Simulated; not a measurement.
## SrLaAlO4 (I4mm): from the cell to its phonons

Task: relax SrLaAlO4 (I4mm), then find its harmonic phonons.

Method: DFT PBEsol, scalar-relativistic, plane waves, PAW; PAW set soft_1.

## (1) The structure

Symmetry: I4mm, No. 107, tetragonal system. The conventional cell has a = 3.802 Å, b = 3.802 Å, c = 12.573 Å, α = 90.00°, β = 90.00°, γ = 90.00°. Nearest to Sr lie 9 O at 2.48 to 2.70 Å. Nearest to La lie 9 O at 2.44 to 2.70 Å. Nearest to Al lie 6 O at 1.90 to 2.07 Å. Nearest to O lie 1 Al at 2.07 Å and 1 Sr at 2.48 Å and 4 La at 2.70 Å. Nearest to O lie 1 Al at 2.01 Å and 1 La at 2.44 Å and 4 Sr at 2.70 Å. Nearest to O lie 2 Al at 1.90 Å and 2 La at 2.57 Å and 2 Sr at 2.65 Å. Farther neighbours and most contacts between anions are not listed.

As a file:

```cif
data_structure
_symmetry_space_group_name_H-M 'I4mm'
_symmetry_Int_Tables_number 107
_cell_length_a 3.8017
_cell_length_b 3.8017
_cell_length_c 12.5725
_cell_angle_alpha 90.000
_cell_angle_beta 90.000
_cell_angle_gamma 90.000
_cell_volume 181.71
loop_
_atom_site_label
_atom_site_type_symbol
_atom_site_symmetry_multiplicity
_atom_site_Wyckoff_symbol
_atom_site_fract_x
_atom_site_fract_y
_atom_site_fract_z
_atom_site_occupancy
Sr1 Sr 2 a 0.50000 0.50000 0.14218 1
La1 La 2 a 0.00000 0.00000 0.35809 1
Al1 Al 2 a 0.00000 0.00000 0.00438 1
O1 O 2 a 0.50000 0.50000 0.33940 1
O2 O 2 a 0.00000 0.00000 0.16428 1
O3 O 4 b 0.00000 0.50000 0.49584 1
```

## (2) Relaxation

Harmonic phonons are second derivatives at a point where the forces vanish, and they are wanted at zero stress, so atoms and cell are relaxed first.

The input, input.yaml:

```yaml
crystal:
  lattice:
    - [-1.900861, 1.900861, 6.286267]
    - [1.900861, -1.900861, 6.286267]
    - [1.900861, 1.900861, -6.286267]
  atoms:
    - { symbol: Sr, position: [0.642178, 0.642178, 0.0] }
    - { symbol: La, position: [0.358092, 0.358092, 0.0] }
    - { symbol: Al, position: [0.004376, 0.004376, 0.0] }
    - { symbol: O, position: [0.8394, 0.8394, 0.0] }
    - { symbol: O, position: [0.164277, 0.164277, 0.0] }
    - { symbol: O, position: [0.995839, 0.495839, 0.5] }
    - { symbol: O, position: [0.495839, 0.995839, 0.5] }
kpoints:
  mp_grid: { grid: [8, 8, 8] }
hamiltonian:
  xc: pbesol
  pseudopotentials: { kind: paw, paw: { folder: soft_1 }, xc_functional: pbe }
scf:
  occupations: { method: gaussian, width: 0.02 }
output:
  forces: true
  stress: true
  eigenvalues: true
  write_density: true
  write_potential: true
  elf: true
  volumetric_format: npy
relax:
  adjacent_minimum: "off"
  f_tol: 0.005
  max_steps: 80
  cell: { stress_tol: 0.05 }
```

Started as:

```
dft run input.yaml --threads 4 --pin off --max-ram 15360MiB --backend cpu --events-out ev --progress --plain --runs-dir out
```

Numbers of over 12 decimals in the logs are rounded to 6 here.

The program printed:

```text
basis.fft_grid_basis auto: the FFT boxes are laid along the combinations [[1, -1, 0], [0, 1, 0], [1, 0, 1]] of the cell's own vectors, 5.376, 6.837 and 3.802 Å long. The dense box has 36×48×27 points. Along the cell's own vectors, as sized, it would have 48×48×48, 2.37 times as many. Of the 8 symmetry operations that the crystal satisfies within crystal.symmetry.tolerance (time reversal apart; of a slab, those that k [...]
Engine: dft, x86_64-unknown-linux-gnu
Pseudopotentials: kind: paw
Pseudopotential: Sr, paw, valence charge 10, recommended cutoff 420 eV (normal), soft_1/Sr.paw
Pseudopotential: La, paw, valence charge 11, recommended cutoff 420 eV (normal), soft_1/La.paw
Pseudopotential: Al, paw, valence charge 3, recommended cutoff 420 eV (normal), soft_1/Al.paw
Pseudopotential: O, paw, valence charge 6, recommended cutoff 420 eV (normal), soft_1/O.paw
Functional definition: PBEsol
  exchange = pbesol_x
  correlation = pbesol_c
Crystal: 7 atoms, lattice volume = 90.856 Å³
Basis set: ecut = 420 eV, 1777 PW (Γ), FFT grids on a1−a2, a2, a1+a3, exchange–correlation on 72×96×54 points (8 copies of the dense FFT grid, shifted against one another)
Bands: 31, of which v1, the nominal top of the filled ones, is band 24 counted from 1 (23 counted from 0)
Symmetry: 8 space group operations
Space group: I4mm (ITA 107), of the structure as read, at distance tolerance 4.5e-5 Å
k-points: 59 of 512 (time reversal used)
Non-local potential: Sr, projectors of the file, l = 0: 3, l = 1: 2, l = 2: 2
Non-local potential: La, projectors of the file, l = 0: 3, l = 1: 2, l = 2: 2, l = 3: 3
Non-local potential: Al, projectors of the file, l = 0: 2, l = 1: 2, l = 2: 1
Non-local potential: O, projectors of the file, l = 0: 2, l = 1: 2, l = 2: 1
PAW form: soft (Blöchl's): semilocal exchange-correlation on the pseudo side does not see the compensation charge
PAW frozen core: Sr, regenerated for the run's functional, and the local potential with it (the file was generated under x = pbe(κ = 0.804, μ = 0.219515), c = pbe(β = 0.066725))
[...]
SCF iter   3: F=—  HF=-12434.118429 eV  |F-HF|=—  |Δ(HF+E_count)|=  5.64e-10  Δρ=2.35e-6  dr2=1.95e-9  ethr=2.12e-11  ⟨swp⟩=2.0  Hψ=2422  notcnv=0
SCF iter   4: F=—  HF=-12434.118429 eV  |F-HF|=—  |Δ(HF+E_count)|=  5.22e-10  Δρ=5.65e-7  dr2=2.07e-10  ethr=4.07e-12  ⟨swp⟩=2.0  Hψ=2549  notcnv=0
SCF iter   5: F=—  HF=-12434.118429 eV  |F-HF|=—  |Δ(HF+E_count)|=  1.82e-11  Δρ=3.05e-7  dr2=7.73e-11  ethr=1.00e-12  ⟨swp⟩=8.1  Hψ=10555  notcnv=0
SCF iter   6: F=-12434.118429 eV  HF=-12434.118429 eV  |F-HF|=1.82e-12  |Δ(HF+E_count)|=  9.09e-12  Δρ=1.33e-7  dr2=1.23e-11  ethr=1.00e-12  ⟨swp⟩=6.9  Hψ=8569  notcnv=0
SCF 13 converged in 6 iterations: F = -12434.118429 eV  dr2 = 1.23e-11
relax step  13: F+E_penalty+E_count = -12434.11842900 eV  Δ(F+E_penalty+E_count) = +1.699e-4 eV  max|allowed force component| = 8.819e-4 eV/Å  Δτ_max = 0.0000 Å  P = -0.002 GPa  Ω = 87.418 Å³  stress off target by 1.93e-3 GPa  SCF on the basis re-selected at this cell (its energy is not comparable with the rows above)  (6 SCF iters)
basis re-selected at this cell: Δ(F+E_penalty+E_count) = +1.699e-4 eV, ΔP = -0.002 GPa vs the last step (what re-selecting the basis moved, of the pressure what is left beyond the Pulay correction that the steps carried, after the strain that the cell walked since its last selection, with what the two solves' SCF thresholds leave and, on support functions, any second-order correction that the steps lacked; it is no m [...]
SCF converged after 6 iterations
Free energy (F): -12434.118429 eV
Harris-Foulkes:  -12434.118429 eV  (|F-HF|=1.82e-12)
Internal energy: -12434.118429 eV  (E = F + TS)
E sigma→0 (E₀):  -12434.118429 eV
Fermi energy:    11.513642 eV
--- Per-component energies (eV) ---
  E_band       = 10.921057
  E_kinetic    = 1129.772166
  E_local      = -1965.511316  (includes V_loc(G=0)·N_el)
  E_nonlocal   = 542.872116
  E_hartree    = 650.622744
  E_xc         = -643.869636
  E_vxc        = -703.058996  (∫ρ·V_xc dr)
  E_paw        = -9053.669884  (= ΣΔE_a)
  E_vpaw       = -294.401520  (= ΣTr[D̂ρ^β])
  E_aug_tail   = 0.003066  (compensation charges beyond the density's cutoff)
  E_ewald      = -3094.801360
  E_core_change = 0.463675  (= ΣΔE_core)
  E_smearing   = -0.000000  (= −TS)
  E_closure    = -0.000000  (closes the sum)
  Σ components = -12434.118429   (vs F -12434.118429, Δ=0.00e0)
--- Forces (eV/Å), atoms counted from 1 ---
  atom   1  Sr     0.00000000     0.00000000     0.00088217
  atom   2  La    -0.00000000    -0.00000000    -0.00049511
  atom   3  Al    -0.00000000     0.00000000    -0.00009266
  atom   4  O      0.00000000     0.00000000    -0.00040430
  atom   5  O     -0.00000000     0.00000000    -0.00039956
  atom   6  O      0.00000000    -0.00000000     0.00025583
  atom   7  O     -0.00000000     0.00000000     0.00025583
  max |Σ_I F_I| component: 2.20e-6 eV/Å
--- Stress (GPa, compression-positive) ---
       -0.001594      -0.000000       0.000000
       -0.000000      -0.001594       0.000000
        0.000000      -0.000000      -0.001925
  P = ⅓ Tr σ = -0.0017 GPa (-0.017 kbar)
--- Band table (eV; the first three rows and the last of 59) ---
  k-point 0: bands = [... 20 lower, 9.1810, 9.7108, 9.7108, 9.8123, 13.5635, 14.7603, 14.9153, 15.1320, ... 3 higher]
  k-point 1: bands = [... 20 lower, 9.0209, 9.1672, 9.6962, 9.9494, 13.7124, 14.8547, 14.9101, 15.0724, ... 3 higher]
  k-point 2: bands = [... 20 lower, 8.8337, 9.1029, 9.6833, 9.8718, 14.2115, 14.8165, 14.9038, 14.9732, ... 3 higher]
  k-point 58: bands = [... 20 lower, 9.1797, 9.1797, 9.8002, 9.8002, 13.0178, 14.6871, 14.8978, 15.1084, ... 3 higher]
--- Relaxed structure (11 steps of the walk, 10 accepted, 2 SCFs on fresh bases) ---
  F+E_penalty+E_count = -12434.11842900 eV   max|allowed force component| = 8.819e-4 eV/Å   (the final SCF, on the basis selected at the relaxed cell)
  cell:  # Å, volume = 87.4182 Å³
    - [-1.876443, 1.876443, 6.206848]
    - [1.876443, -1.876443, 6.206848]
    - [1.876443, 1.876443, -6.206848]
  atoms:
    - { symbol: Sr, position: [0.642206, 0.642206, 0] }
    - { symbol: La, position: [0.358214, 0.358214, 0] }
    - { symbol: Al, position: [0.00505021, 0.00505021, 0] }
    - { symbol: O, position: [0.838839, 0.838839, 0] }
    - { symbol: O, position: [0.163900, 0.163900, 0] }
    - { symbol: O, position: [0.995896, 0.495896, 0.500000] }
    - { symbol: O, position: [0.495896, 0.995896, 0.500000] }
```

The job ended after 22 s (4 threads of AMD EPYC 9R45, shared host; peak memory 0.56 GiB).

Relaxation path:

```
step  energy less that of the first step (eV)  largest force component (eV/Å)  pressure (GPa)  volume (Å³)
   1                                   0.0000                          0.1618           -5.78        90.86
   2                                  -0.0064                          1.0244            2.18        86.60
   3                                  -0.0663                          0.1899           -0.77        87.90
   4                                  -0.0698                          0.0568            0.05        87.48
   5                                  -0.0702                          0.0375            0.03        87.47
   6                                  -0.0703                          0.0344           -0.01        87.48
   7                                  -0.0703                          0.0162           -0.01        87.50
   8                                  -0.0704                          0.0090            0.00        87.49
   9                                  -0.0704                          0.0008            0.00        87.49
  10                                  -0.0645                          0.0010           -0.13        87.49
  11                                  -0.0647                          0.0046            0.06        87.39
  12                                  -0.0647                          0.0009            0.00        87.42
 13*                                  -0.0645                          0.0009            0.00        87.42
```

Relaxation steps marked * repeat the geometry before them on a plane-wave basis chosen anew for their cell, so energy and pressure can jump there. The log counts 2 steps on a newly chosen plane-wave basis, not all of them marked here; energy and pressure can jump at such steps. Relaxation step 2 was tried and not accepted.

Forces are held to the 8 operations that the run works with; a distortion that breaks them can't arise in this run.

```csv
"conventional cell, symmetrised",before,after,change
a (Å),3.802,3.753,-1.3 %
b (Å),3.802,3.753,-1.3 %
c (Å),12.573,12.414,-1.3 %
volume (Å³/atom),12.98,12.49,-3.8 %
```

Final coordinates:

```cif
data_structure
_symmetry_space_group_name_H-M 'P 1'
_symmetry_Int_Tables_number 1
_cell_length_a 6.7503
_cell_length_b 6.7503
_cell_length_c 6.7503
_cell_angle_alpha 147.721
_cell_angle_beta 147.721
_cell_angle_gamma 46.298
_cell_volume 87.42
loop_
_atom_site_label
_atom_site_type_symbol
_atom_site_fract_x
_atom_site_fract_y
_atom_site_fract_z
_atom_site_occupancy
Sr1 Sr 0.64221 0.64221 0.00000 1
La2 La 0.35821 0.35821 0.00000 1
Al3 Al 0.00505 0.00505 0.00000 1
O4 O 0.83884 0.83884 0.00000 1
O5 O 0.16390 0.16390 0.00000 1
O6 O 0.99590 0.49590 0.50000 1
O7 O 0.49590 0.99590 0.50000 1
```

Numbers from this step:

| Item | Value |
| --- | --- |
| pressure | -0.001705 GPa |
| gap on the k-mesh | 3.009 eV |
| volume per atom | 12.49 Å³ |
| direct gap on mesh | 3.218 eV |

Electrostatic potential energy in the ac plane of the conventional cell at fractional y = 0.000, with atoms of Sr and La and Al and O within 0.2 Å of it. With pseudopotentials it is smooth inside the atoms' cores, unlike the true potential.

Ten even steps from '0' (-47 eV) to '9' (15 eV), each cell a mean:
```
88788532468778
78899988999988
67999999999986
13699999999842
45899999999964
99999999999999
77899999999887
00378999998620
00068999997300
11478999998631
78899987899988
99998532369999
89998532479998
55689988998765
53358999987434
74347899986336
33478999998643
78899999999887
78999999999997
23699999999853
24799999999953
78999999999998
77789987899877
99778532368789
```
Columns run along a (3.8 Å; values clipped at the 3rd and 97th percentile), rows up along c (12.4 Å), edges of the conventional cell, whose origin can differ from the input's. Atoms in or near the plane, at fractional coordinates: Sr at (0.00, 0.64), La at (0.00, 0.36), Al at (0.00, 0.01), O at (0.00, 0.84), O at (0.00, 0.16), O at (0.50, 0.00), O at (0.50, 0.50).

ELF in the ac plane of the conventional cell at fractional y = 0.000, with atoms of Sr and La and Al and O within 0.2 Å of it. It is the smooth field of the valence electrons, not physical close to the nuclei.

Ten even steps from '0' (0.02) to '9' (0.82), each cell a mean:
```
00168987897400
64223678752235
99741111112589
58984100025997
89974100026898
55431000002345
55420000000345
78973000015998
26994000017984
89951122113799
54214788862235
00148976897300
11148987896211
88633578743478
47984111126986
14996100038973
78973000015898
44320000001234
77653100014577
68985100037997
78973100015898
98631122211479
32135788864223
00179976898400
```
Columns run along a (3.8 Å), rows up along c (12.4 Å), edges of the conventional cell, whose origin can differ from the input's. Atoms in or near the plane, at fractional coordinates: Sr at (0.00, 0.64), La at (0.00, 0.36), Al at (0.00, 0.01), O at (0.00, 0.84), O at (0.00, 0.16), O at (0.50, 0.00), O at (0.50, 0.50).

Valence density in the ac plane of the conventional cell at fractional y = 0.000, with atoms of Sr and La and Al and O within 0.2 Å of it. It is the smooth field of the valence electrons, not physical close to the nuclei.

Values in e/Å³, 24 rows by 14 columns, each cell a mean:
```
0.1 0.1 0.2 0.4 0.9 2.4 4.7 5.7 3.7 1.6 0.6 0.3 0.1 0.1
0.4 0.3 0.2 0.2 0.3 0.5 0.8 0.9 0.7 0.4 0.2 0.2 0.3 0.3
2.1 1.5 0.7 0.3 0.2 0.1 0.1 0.1 0.1 0.1 0.2 0.4 1.0 1.8
7.2 4.7 1.9 0.6 0.2 0.1 0.1 0.1 0.1 0.1 0.3 1.0 2.9 6.0
4.2 2.8 1.2 0.4 0.2 0.1 0.1 0.0 0.1 0.1 0.2 0.7 1.8 3.5
0.6 0.5 0.3 0.1 0.1 0.0 0.0 0.0 0.0 0.1 0.1 0.2 0.4 0.5
0.7 0.6 0.4 0.2 0.1 0.0 0.0 0.0 0.0 0.1 0.1 0.2 0.5 0.7
2.3 2.2 1.5 0.7 0.2 0.1 0.0 0.0 0.1 0.1 0.3 1.0 1.9 2.3
1.8 2.5 2.2 1.0 0.3 0.1 0.1 0.1 0.1 0.2 0.5 1.6 2.5 2.2
2.2 2.0 1.3 0.6 0.2 0.1 0.1 0.1 0.1 0.2 0.3 0.9 1.6 2.2
0.5 0.4 0.3 0.2 0.3 0.6 1.0 1.2 0.9 0.5 0.3 0.2 0.3 0.5
0.1 0.1 0.1 0.3 0.9 2.6 5.4 6.4 4.2 1.7 0.5 0.2 0.1 0.1
0.2 0.2 0.2 0.3 0.8 2.3 4.8 5.7 3.8 1.6 0.5 0.2 0.2 0.2
1.0 0.9 0.7 0.4 0.4 0.5 0.8 0.9 0.7 0.5 0.4 0.5 0.8 1.0
1.8 1.7 1.5 0.9 0.4 0.2 0.1 0.1 0.2 0.2 0.6 1.2 1.6 1.7
1.8 1.8 1.6 1.1 0.4 0.2 0.1 0.1 0.1 0.2 0.7 1.4 1.7 1.8
1.5 1.4 1.1 0.6 0.2 0.1 0.1 0.0 0.1 0.1 0.4 0.8 1.2 1.4
0.6 0.5 0.3 0.2 0.1 0.0 0.0 0.0 0.0 0.1 0.1 0.2 0.4 0.5
1.4 1.0 0.5 0.2 0.1 0.1 0.0 0.0 0.0 0.1 0.1 0.3 0.7 1.2
6.5 4.2 1.7 0.5 0.2 0.1 0.0 0.0 0.1 0.1 0.3 0.9 2.6 5.4
5.4 3.6 1.5 0.5 0.2 0.1 0.1 0.1 0.1 0.1 0.3 0.8 2.2 4.5
1.0 0.8 0.4 0.2 0.1 0.1 0.1 0.1 0.1 0.1 0.2 0.3 0.6 0.9
0.2 0.2 0.2 0.2 0.4 0.6 1.0 1.2 0.9 0.5 0.3 0.2 0.2 0.2
0.0 0.1 0.2 0.4 1.0 2.7 5.3 6.4 4.2 1.8 0.7 0.3 0.1 0.1
```
Columns run along a (3.8 Å), rows up along c (12.4 Å), edges of the conventional cell, whose origin can differ from the input's. Atoms in or near the plane, at fractional coordinates: Sr at (0.00, 0.64), La at (0.00, 0.36), Al at (0.00, 0.01), O at (0.00, 0.84), O at (0.00, 0.16), O at (0.50, 0.00), O at (0.50, 0.50).

In this step the volume went from 12.98 to 12.49 Å³/atom.

## (3) Relaxing to small forces for the phonons

Phonons need a cell at rest on their own settings, so the relaxation is repeated with tight tolerances on forces and stress, using the mesh and the filling of the phonon run that follows.

The input, input.yaml:

```yaml
crystal:
  lattice:
    - [-1.876443433, 1.876443433, 6.2068483731]
    - [1.876443433, -1.876443433, 6.2068483731]
    - [1.876443433, 1.876443433, -6.2068483731]
  atoms:
    - { symbol: Sr, position: [0.642206021, 0.642206021, 0.0] }
    - { symbol: La, position: [0.3582135564, 0.3582135564, 0.0] }
    - { symbol: Al, position: [0.0050502053, 0.0050502053, 0.0] }
    - { symbol: O, position: [0.8388386538, 0.8388386538, 0.0] }
    - { symbol: O, position: [0.1638996136, 0.1638996136, 0.0] }
    - { symbol: O, position: [0.995896475, 0.495896475, 0.5] }
    - { symbol: O, position: [0.495896475, 0.995896475, 0.5] }
kpoints:
  mp_grid: { grid: [8, 8, 8] }
hamiltonian:
  xc: pbesol
  pseudopotentials: { kind: paw, paw: { folder: soft_1 }, xc_functional: pbe }
scf:
  occupations: { method: fixed }
output:
  forces: true
  stress: true
  eigenvalues: true
relax:
  adjacent_minimum: "off"
  f_tol: 0.001
  max_steps: 60
  cell: { stress_tol: 0.01 }
```

The program printed:

```text
[...]
Crystal: 7 atoms, lattice volume = 87.418 Å³
Basis set: ecut = 420 eV, 1697 PW (Γ), FFT grids on a1+a3, a2+a3, a3, exchange–correlation on 54×54×96 points (8 copies of the dense FFT grid, shifted against one another)
Bands: 31, of which v1, the nominal top of the filled ones, is band 24 counted from 1 (23 counted from 0)
Symmetry: 8 space group operations
[...]
- [1.876443433, 1.876443433, -6.2068483731]
  atoms:
    - { symbol: Sr, position: [0.642206, 0.642206, 0.0] }
    - { symbol: La, position: [0.358214, 0.358214, 0.0] }
    - { symbol: Al, position: [0.00505021, 0.00505021, 0.0] }
    - { symbol: O, position: [0.838839, 0.838839, 0.0] }
    - { symbol: O, position: [0.163900, 0.163900, 0.0] }
    - { symbol: O, position: [0.995896475, 0.495896475, 0.5] }
    - { symbol: O, position: [0.495896475, 0.995896475, 0.5] }
[key lines of the parts left out:]
SCF converged after 8 iterations
Free energy (F): -12434.118429 eV
Fermi energy:    10.009256 eV
P = ⅓ Tr σ = -0.0017 GPa (-0.017 kbar)
```

It took 3.4 s on 4 threads; peak memory 0.54 GiB; 13 s of CPU time.

Little changed from the start: no atom moved by 0.005 Å and no cell edge by 0.1 %.

Numbers from this step:

```yaml
pressure: -0.001709 GPa
```

The largest force component left is 0.89 meV/Å and the pressure is -0.002 GPa, within the tolerances set. The cell now holds 12.49 Å³/atom.

(Continued in part 2 of 2.)

[Logs are printed without paths, hosts, clocks, repeated set-up lines and the standing remarks that a program may print on its own settings, such as how far it seeks lower states.]

[Hosts, paths, dates, database ids (printed as entryN), source tags and the programs' standing remarks are cut or masked in the printed files.]
